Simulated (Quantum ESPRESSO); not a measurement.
Records of electronic-structure calculations.

```json
{"subject": "BaS (Fm-3m): modes at Γ and the response to a field", "lattice_ang": [[0.0, 3.1426, 3.1426], [3.1426, 0.0, 3.1426], [3.1426, 3.1426, 0.0]], "atoms": [["Ba", 0.0, 0.0, 0.0], ["S", 0.5, 0.5, 0.5]], "method": "DFT LDA, scalar-relativistic, plane waves, PseudoDojo norm-conserving pseudopotentials", "program": "Quantum ESPRESSO 7.5", "settings_of_one_run": "cutoff 57 Ry, 6×6×6 k-mesh, fixed occupations, response threshold 1.00e-18, field response on, q point (0, 0, 0)", "notes": "Left out of this account: PBE with PseudoDojo NC, since it is gradient-corrected and no frozen-mode check or second program bears its response out; PBEsol with PseudoDojo NC, since it is gradient-corrected and no frozen-mode check or second program bears its response out. What is said of the levels holds for those shown. These are harmonic frequencies at zero temperature: anharmonic shifts and linewidths and thermal expansion are left out. Spin-orbit coupling is left out, which can matter for the heavy elements here.", "results": {"space_group_after_relaxation": "Fm-3m", "volume_per_atom": "31.0 Å³", "gap_on_the_k_mesh": "1.86 eV", "highest_optical_zone_centre_mode_no_lo_to_term": "152.4 cm⁻¹", "highest_mode_moved_by_the_lo_to_term": "253.0 cm⁻¹", "mean_high_frequency_dielectric_constant": "5.26", "largest_born_charge_in_size_third_of_the_trace": "2.66 e", "mean_static_dielectric_constant": "14.5", "imaginary_optical_modes_at_the_zone_centre_no_q_mesh_in_this_session": "none"}}
```

Wall times in the study that this comes from, which may hold more runs than are used here (LDA, BaS, 2 atoms, k-mesh 6×6×6), on shared hosts:

| program | run | cutoff | hardware | runs | wall time |
| --- | --- | --- | --- | --- | --- |
| Quantum ESPRESSO's pw.x | SCF | 57 Ry | 4 MPI ranks of Intel Xeon Platinum 8488C (Sapphire Rapids) | 2 | 3.6 to 4 s each |
| Quantum ESPRESSO's pw.x | cell relaxation | 68 Ry | 4 MPI ranks of Intel Xeon Platinum 8488C (Sapphire Rapids) | 1 | 18 s |
| Quantum ESPRESSO's ph.x | phonons by linear response | 57 Ry | 4 MPI ranks of Intel Xeon Platinum 8488C (Sapphire Rapids) | 1 | 45 s |
| Quantum ESPRESSO's dynmat.x | zone-centre modes, IR and Raman | 57 Ry | 1 thread of Intel Xeon Platinum 8488C (Sapphire Rapids) | 2 | 0.63 to 0.64 s each |

Each time is that of one step. Some steps read the files of earlier runs, which need not all be listed here.

[Host names and launcher messages were left out of these logs when they were recorded.]

[Logs are printed without paths, hosts, clocks, repeated set-up lines and the standing remarks that a program may print on its own settings, such as how far it seeks lower states.]

[Hosts, paths, dates, database ids (printed as entryN), source tags and the programs' standing remarks are cut or masked in the printed files.]
